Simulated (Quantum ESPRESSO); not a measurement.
# Bands by layer and vacuum level of the (100) face of LiPb (slab Li4Pb3), part 8 of 10

How far below the vacuum do the levels of the (100) face of LiPb (slab Li4Pb3) lie, and where along the normal do they sit?

Quantum ESPRESSO 7.5; DFT, PBEsol, plane waves, ultrasoft GBRV pseudopotentials, scalar-relativistic (the session's first sound run).

So far, work function, upper face (eV): step 5 (planar potential and vacuum level) 2.84; step 9 (with spin–orbit coupling: planar potential) 2.72.

## Step 10: With spin–orbit coupling

Level of this step: DFT, PBEsol, plane waves, norm-conserving PseudoDojo pseudopotentials, with spin-orbit coupling (Quantum ESPRESSO).

The bands are solved at chosen points on the fixed potential.

Input file bands.in:

```
&control
  calculation = 'bands'
  prefix = 'pes'
  outdir = './tmp'
  pseudo_dir = './pp'
  verbosity = 'high'
/
&system
  ibrav = 0
  nat = 7
  ntyp = 2
  ecutwfc = 74.0
  ecutrho = 296.0
  occupations = 'smearing'
  nbnd = 74
  smearing = 'fd'
  degauss = 0.00367
  noncolin = .true.
  lspinorb = .true.
/
&electrons
  conv_thr = 4.2e-08
  mixing_beta = 0.3
  electron_maxstep = 120
  mixing_mode = 'local-TF'
  diago_full_acc = .true.
/
ATOMIC_SPECIES
Li 6.9400 Li.upf
Pb 207.2000 Pb.upf
CELL_PARAMETERS angstrom
 3.541842850 0.000000000 0.000000000
 0.000000000 3.541842850 0.000000000
 0.000000000 0.000000000 23.625529810
ATOMIC_POSITIONS crystal
Li 0.500000000 0.500000000 0.711493410
Pb 1.000000000 1.000000000 0.647593950
Li 0.500000000 0.500000000 0.574957960
Pb 1.000000000 1.000000000 0.500000000
Li 0.500000000 0.500000000 0.425042040
Pb 1.000000000 1.000000000 0.352406050
Li 0.500000000 0.500000000 0.288506590
K_POINTS crystal
61
 0.50000000 0.50000000 0.00000000 1
 0.47500000 0.47500000 0.00000000 1
 0.45000000 0.45000000 0.00000000 1
 0.42500000 0.42500000 0.00000000 1
 0.40000000 0.40000000 0.00000000 1
 0.37500000 0.37500000 0.00000000 1
 ! [... 53 more points ...]
 0.50000000 0.47500000 0.00000000 1
 0.50000000 0.50000000 0.00000000 1
```

Started as:

```sh
$ OMP_NUM_THREADS=1 mpirun -n 4 pw.x -nk 4 -in bands.in > bands.out
```

What it wrote:

```text
[banner, memory and clock lines left out]
Program PWSCF v.7.5 starts

          URL

     Atomic positions and unit cell read from directory:
     ./tmp/pes.save/

     Message from routine setup:
     using ibrav=0 with symmetry is DISCOURAGED, use correct ibrav instead

     G-vector sticks info

     bravais-lattice index     =            0
     lattice parameter (alat)  =       6.6931  a.u.
     unit-cell volume          =    2000.0310 (a.u.)^3
     number of atoms/cell      =            7
     number of atomic types    =            2
     number of electrons       =        54.00
     number of Kohn-Sham states=           74
     kinetic-energy cutoff     =      74.0000  Ry
     charge density cutoff     =     296.0000  Ry
     Exchange-correlation= PBESOL
                           (   1   4  10   8   0   0   0)
     Non magnetic calculation with spin-orbit

     celldm(1)=   6.693113  celldm(2)=   0.000000  celldm(3)=   0.000000
     celldm(4)=   0.000000  celldm(5)=   0.000000  celldm(6)=   0.000000

     crystal axes: (cart. coord. in units of alat)
               a(1) = (   1.000000   0.000000   0.000000 )
               a(2) = (   0.000000   1.000000   0.000000 )
               a(3) = (   0.000000   0.000000   6.670406 )

     reciprocal axes: (cart. coord. in units 2 pi/alat)
               b(1) = (  1.000000  0.000000  0.000000 )
               b(2) = (  0.000000  1.000000  0.000000 )
               b(3) = (  0.000000  0.000000  0.149916 )

     PseudoPot. # 1 for Li read from file:
     ./pp/Li.upf
     Pseudo is Norm-conserving, Zval =  3.0
     Generated using ONCVPSP code by D. R. Hamann
     Using radial grid of 1944 points,  6 beta functions with:
                l(1) =   0
                l(2) =   0
                l(3) =   1
                l(4) =   1
                l(5) =   1
                l(6) =   1

     PseudoPot. # 2 for Pb read from file:
     ./pp/Pb.upf
     Pseudo is Norm-conserving + core correction, Zval = 14.0
     Generated using ONCVPSP code by D. R. Hamann
     Using radial grid of 1760 points, 10 beta functions with:
                l(1) =   0
                l(2) =   0
                l(3) =   1
                l(4) =   1
                l(5) =   1
                l(6) =   1
                l(7) =   2
                l(8) =   2
                l(9) =   2
               l(10) =   2

     atomic species   valence    mass     pseudopotential
     Li                3.00     6.94000     Li( 1.00)
     Pb               14.00   207.20000     Pb( 1.00)

     16 Sym. Ops., with inversion, found

                                    s                        frac. trans.

      isym =  1     identity

 cryst.   s( 1) = (     1          0          0      )
                  (     0          1          0      )
                  (     0          0          1      )

 cart.    s( 1) = (  1.0000000  0.0000000  0.0000000 )
                  (  0.0000000  1.0000000  0.0000000 )
                  (  0.0000000  0.0000000  1.0000000 )

      isym =  2     180 deg rotation - cart. axis [0,0,1]

 cryst.   s( 2) = (    -1          0          0      )
                  (     0         -1          0      )
                  (     0          0          1      )

 cart.    s( 2) = ( -1.0000000  0.0000000  0.0000000 )
                  (  0.0000000 -1.0000000  0.0000000 )
                  (  0.0000000  0.0000000  1.0000000 )

      isym =  3     180 deg rotation - cart. axis [0,1,0]

 cryst.   s( 3) = (    -1          0          0      )
                  (     0          1          0      )
                  (     0          0         -1      )

 cart.    s( 3) = ( -1.0000000  0.0000000  0.0000000 )
                  (  0.0000000  1.0000000  0.0000000 )
                  (  0.0000000  0.0000000 -1.0000000 )

      isym =  4     180 deg rotation - cart. axis [1,0,0]

 cryst.   s( 4) = (     1          0          0      )
                  (     0         -1          0      )
                  (     0          0         -1      )

 cart.    s( 4) = (  1.0000000  0.0000000  0.0000000 )
                  (  0.0000000 -1.0000000  0.0000000 )
                  (  0.0000000  0.0000000 -1.0000000 )

      isym =  5     180 deg rotation - cart. axis [1,1,0]

 cryst.   s( 5) = (     0          1          0      )
[...]
cart.    s( 5) = (  0.0000000  1.0000000  0.0000000 )
[...]
isym =  6     180 deg rotation - cart. axis [1,-1,0]

 cryst.   s( 6) = (     0         -1          0      )
[...]
cart.    s( 6) = (  0.0000000 -1.0000000  0.0000000 )
[...]
isym =  7      90 deg rotation - cart. axis [0,0,-1]

 cryst.   s( 7) = (     0         -1          0      )
[...]
cart.    s( 7) = (  0.0000000  1.0000000  0.0000000 )
[...]
isym =  8      90 deg rotation - cart. axis [0,0,1]

 cryst.   s( 8) = (     0          1          0      )
[...]
cart.    s( 8) = (  0.0000000 -1.0000000  0.0000000 )
[...]
isym =  9     inversion

 cryst.   s( 9) = (    -1          0          0      )
[...]
cart.    s( 9) = ( -1.0000000  0.0000000  0.0000000 )
[...]
isym = 10     inv. 180 deg rotation - cart. axis [0,0,1]

 cryst.   s(10) = (     1          0          0      )
[...]
cart.    s(10) = (  1.0000000  0.0000000  0.0000000 )
[...]
isym = 11     inv. 180 deg rotation - cart. axis [0,1,0]

 cryst.   s(11) = (     1          0          0      )
[...]
cart.    s(11) = (  1.0000000  0.0000000  0.0000000 )
[...]
isym = 12     inv. 180 deg rotation - cart. axis [1,0,0]

 cryst.   s(12) = (    -1          0          0      )
[...]
cart.    s(12) = ( -1.0000000  0.0000000  0.0000000 )
[...]
isym = 13     inv. 180 deg rotation - cart. axis [1,1,0]

 cryst.   s(13) = (     0         -1          0      )
[...]
cart.    s(13) = (  0.0000000 -1.0000000  0.0000000 )
[...]
isym = 14     inv. 180 deg rotation - cart. axis [1,-1,0]

 cryst.   s(14) = (     0          1          0      )
[...]
cart.    s(14) = (  0.0000000  1.0000000  0.0000000 )
[...]
isym = 15     inv.  90 deg rotation - cart. axis [0,0,-1]

 cryst.   s(15) = (     0          1          0      )
                  (    -1          0          0      )
                  (     0          0         -1      )

 cart.    s(15) = (  0.0000000 -1.0000000  0.0000000 )
[...]
k(    3) = (   0.4500000   0.4500000   0.0000000), wk =   0.0163934
        k(    4) = (   0.4250000   0.4250000   0.0000000), wk =   0.0163934
        k(    5) = (   0.4000000   0.4000000   0.0000000), wk =   0.0163934
        k(    6) = (   0.3750000   0.3750000   0.0000000), wk =   0.0163934
        k(    7) = (   0.3500000   0.3500000   0.0000000), wk =   0.0163934
        k(    8) = (   0.3250000   0.3250000   0.0000000), wk =   0.0163934
        k(    9) = (   0.3000000   0.3000000   0.0000000), wk =   0.0163934
        k(   10) = (   0.2750000   0.2750000   0.0000000), wk =   0.0163934
        k(   11) = (   0.2500000   0.2500000   0.0000000), wk =   0.0163934
        k(   12) = (   0.2250000   0.2250000   0.0000000), wk =   0.0163934
        k(   13) = (   0.2000000   0.2000000   0.0000000), wk =   0.0163934
        k(   14) = (   0.1750000   0.1750000   0.0000000), wk =   0.0163934
        k(   15) = (   0.1500000   0.1500000   0.0000000), wk =   0.0163934
        k(   16) = (   0.1250000   0.1250000   0.0000000), wk =   0.0163934
[...]
cryst. coord.
[...]
k(   54) = (   0.5000000   0.3250000   0.0000000), wk =   0.0163934
        k(   55) = (   0.5000000   0.3500000   0.0000000), wk =   0.0163934
        k(   56) = (   0.5000000   0.3750000   0.0000000), wk =   0.0163934
        k(   57) = (   0.5000000   0.4000000   0.0000000), wk =   0.0163934
        k(   58) = (   0.5000000   0.4250000   0.0000000), wk =   0.0163934
        k(   59) = (   0.5000000   0.4500000   0.0000000), wk =   0.0163934
        k(   60) = (   0.5000000   0.4750000   0.0000000), wk =   0.0163934
        k(   61) = (   0.5000000   0.5000000   0.0000000), wk =   0.0163934

     Dense  grid:   171925 G-vectors     FFT dimensions: (  40,  40, 250)

     Dynamical RAM for                 wfc:      48.55 MB

     Dynamical RAM for     wfc (w. buffer):      48.55 MB

     Dynamical RAM for           str. fact:       5.25 MB

     Dynamical RAM for           local pot:       0.00 MB

     Dynamical RAM for          nlocal pot:      51.83 MB

     Dynamical RAM for                qrad:       7.23 MB

     Dynamical RAM for          rho,v,vnew:      68.10 MB

     Dynamical RAM for           G-vectors:      11.15 MB

     Dynamical RAM for          h,s,v(r/c):       1.00 MB

     Dynamical RAM for          <psi|beta>:       0.36 MB

     Dynamical RAM for                 psi:      97.11 MB

     Dynamical RAM for                hpsi:      97.11 MB

     Dynamical RAM for      wfcinit/wfcrot:      72.96 MB

     The potential is recalculated from file :
     ./tmp/pes.save/charge-density

     Starting wfcs are   70 randomized atomic wfcs +    4 random wfcs

     Band Structure Calculation
     Davidson diagonalization with overlap

     Computing kpt #:     1  of    16 on this pool

     Computing kpt #:     2  of    16 on this pool

     Computing kpt #:     3  of    16 on this pool

     Computing kpt #:     4  of    16 on this pool

     Computing kpt #:     5  of    16 on this pool

     Computing kpt #:     6  of    16 on this pool

     Computing kpt #:     7  of    16 on this pool

     Computing kpt #:     8  of    16 on this pool

     Computing kpt #:     9  of    16 on this pool

     Computing kpt #:    10  of    16 on this pool

     Computing kpt #:    11  of    16 on this pool

     Computing kpt #:    12  of    16 on this pool

     Computing kpt #:    13  of    16 on this pool

     Computing kpt #:    14  of    16 on this pool

     Computing kpt #:    15  of    16 on this pool

     Computing kpt #:    16  of    16 on this pool

     ethr =  7.78E-11,  avg # of iterations = 49.6

     End of band structure calculation

          k = 0.5000 0.5000 0.0000 ( 21368 PWs)   bands (ev):

   -44.0866 -44.0866 -44.0866 -44.0866 -43.5086 -43.5086 -43.5080 -43.5080
   -15.5149 -15.5149 -15.4976 -15.4976 -15.3701 -15.3701 -15.3700 -15.3700
   -15.3650 -15.3650 -15.3642 -15.3642 -13.0270 -13.0270 -12.9277 -12.9277
   -12.8906 -12.8906 -12.8906 -12.8906 -12.8329 -12.8329 -12.7587 -12.7587
   -12.7393 -12.7393 -12.7076 -12.7076 -12.7057 -12.7057  -4.5037  -4.5037
    -3.9414  -3.9414  -3.3275  -3.3275  -0.5824  -0.5824  -0.0948  -0.0948
     0.2775   0.2775   0.5611   0.5611   0.8508   0.8508   1.8135   1.8135
     2.8156   2.8156   4.4204   4.4204   4.8314   4.8314   4.9135   4.9135
     5.0030   5.0030   5.2263   5.2263   5.3121   5.3121   6.1994   6.1994
     6.4021   6.4021

          k = 0.4750 0.4750 0.0000 ( 21443 PWs)   bands (ev):

   -44.0866 -44.0866 -44.0866 -44.0866 -43.5086 -43.5086 -43.5081 -43.5081
   -15.5149 -15.5149 -15.4978 -15.4978 -15.3703 -15.3703 -15.3701 -15.3701
   -15.3650 -15.3650 -15.3642 -15.3642 -13.0261 -13.0261 -12.9280 -12.9280
   -12.8899 -12.8899 -12.8897 -12.8897 -12.8341 -12.8341 -12.7590 -12.7590
   -12.7396 -12.7396 -12.7090 -12.7090 -12.7071 -12.7071  -4.5423  -4.5423
    -3.9805  -3.9805  -3.3640  -3.3640  -0.5546  -0.5546  -0.0692  -0.0692
     0.3028   0.3028   0.5756   0.5756   0.8735   0.8735   1.8260   1.8260
[...]
6.4413   6.4413

          k = 0.4500 0.4500 0.0000 ( 21483 PWs)   bands (ev):

[...]
6.4811   6.4811

          k = 0.4250 0.4250 0.0000 ( 21495 PWs)   bands (ev):

[...]
6.4192   6.4192

          k = 0.4000 0.4000 0.0000 ( 21501 PWs)   bands (ev):

[...]
6.5274   6.5274

          k = 0.3750 0.3750 0.0000 ( 21521 PWs)   bands (ev):

[...]
6.6883   6.6883

          k = 0.3500 0.3500 0.0000 ( 21519 PWs)   bands (ev):

[...]
6.7972   6.7972

          k = 0.3250 0.3250 0.0000 ( 21511 PWs)   bands (ev):

[...]
7.1984   7.1984

          k = 0.3000 0.3000 0.0000 ( 21509 PWs)   bands (ev):

[...]
7.5203   7.5203

          k = 0.2750 0.2750 0.0000 ( 21511 PWs)   bands (ev):

[...]
7.7707   7.7707

          k = 0.2500 0.2500 0.0000 ( 21495 PWs)   bands (ev):

[...]
7.6964   7.6964

          k = 0.2250 0.2250 0.0000 ( 21467 PWs)   bands (ev):

[...]
7.9470   7.9470

          k = 0.2000 0.2000 0.0000 ( 21461 PWs)   bands (ev):

[...]
8.2002   8.2002

          k = 0.1750 0.1750 0.0000 ( 21449 PWs)   bands (ev):

[...]
8.0301   8.0301

          k = 0.1500 0.1500 0.0000 ( 21463 PWs)   bands (ev):

[...]
7.8696   7.8696

          k = 0.1250 0.1250 0.0000 ( 21453 PWs)   bands (ev):

[...]
8.1993   8.1993

[...]
7.9549   7.9549

          k = 0.5000 0.0000 0.0000 ( 21546 PWs)   bands (ev):

[...]
8.1058   8.1058

          k = 0.5000 0.0250 0.0000 ( 21536 PWs)   bands (ev):

[...]
8.1240   8.1240

          k = 0.5000 0.0500 0.0000 ( 21526 PWs)   bands (ev):

[...]
7.9876   7.9876

          k = 0.5000 0.0750 0.0000 ( 21554 PWs)   bands (ev):

[...]
7.6406   7.6406

          k = 0.5000 0.1000 0.0000 ( 21570 PWs)   bands (ev):

[...]
7.4735   7.4735

          k = 0.5000 0.1250 0.0000 ( 21542 PWs)   bands (ev):

[...]
7.4827   7.4827

          k = 0.5000 0.1500 0.0000 ( 21536 PWs)   bands (ev):

[...]
-12.7990 -12.7990 -12.7393 -12.7393 -12.7263 -12.7263  -5.9680  -5.9680
    -5.4111  -5.4111  -4.7326  -4.7326  -1.2095  -1.2095  -0.8274  -0.8274
    -0.4292  -0.4292   0.7345   0.7345   2.1610   2.1610   4.0489   4.0489
     4.6974   4.6974   4.7489   4.7489   4.9575   4.9575   5.5680   5.5680
     6.0168   6.0168   6.1741   6.1741   6.7578   6.7578   7.4127   7.4127
     7.5159   7.5159

          k = 0.5000 0.1750 0.0000 ( 21540 PWs)   bands (ev):

   -44.0874 -44.0874 -44.0874 -44.0874 -43.5095 -43.5095 -43.5089 -43.5089
   -15.5268 -15.5268 -15.5003 -15.5003 -15.3907 -15.3907 -15.3898 -15.3898
   -15.3577 -15.3577 -15.3573 -15.3573 -12.9895 -12.9895 -12.9562 -12.9562
[... further rows ...]
```

The job ended after 8.7 min (4 MPI ranks of Intel Xeon Platinum 8488C (Sapphire Rapids), shared host).

Electronic bands along the path, in eV, zero at the Fermi level; # counts the bands kept:

| point | #7 | #8 | #9 | #10 | #11 | #12 | #13 | #14 |
| --- | --- | --- | --- | --- | --- | --- | --- | --- |
| M | -2.01 | -2.01 | -1.72 | -1.72 | -0.76 | -0.76 | 0.25 | 0.25 |
| halfway | -0.41 | -0.41 | -0.37 | -0.37 | -0.01 | -0.01 | 0.06 | 0.06 |
| Γ | 0.82 | 0.82 | 1.23 | 1.23 | 2.28 | 2.28 | 2.33 | 2.33 |
| halfway | -0.88 | -0.88 | -0.36 | -0.36 | 0.19 | 0.19 | 1.54 | 1.54 |
| X | -2.13 | -2.13 | -0.68 | -0.68 | 1.49 | 1.49 | 2.06 | 2.06 |
| halfway | -1.33 | -1.33 | -0.06 | -0.06 | 0.07 | 0.07 | 0.77 | 0.77 |
| M | -2.01 | -2.01 | -1.72 | -1.72 | -0.76 | -0.76 | 0.25 | 0.25 |

Of the bands kept, 8 cross the Fermi level on this path (spinor bands, one electron each).

(Continued in part 9 of 10.)

[Logs are printed without paths, hosts, clocks, repeated set-up lines and the standing remarks that a program may print on its own settings, such as how far it seeks lower states.]

[Hosts, paths, dates, database ids (printed as entryN), source tags and the programs' standing remarks are cut or masked in the printed files.]

[Maps of the electrostatic potential energy from the unnamed code leave out the sawtooth potential of an applied field or a dipole correction, so their vacuum need not be flat; work functions include it.]
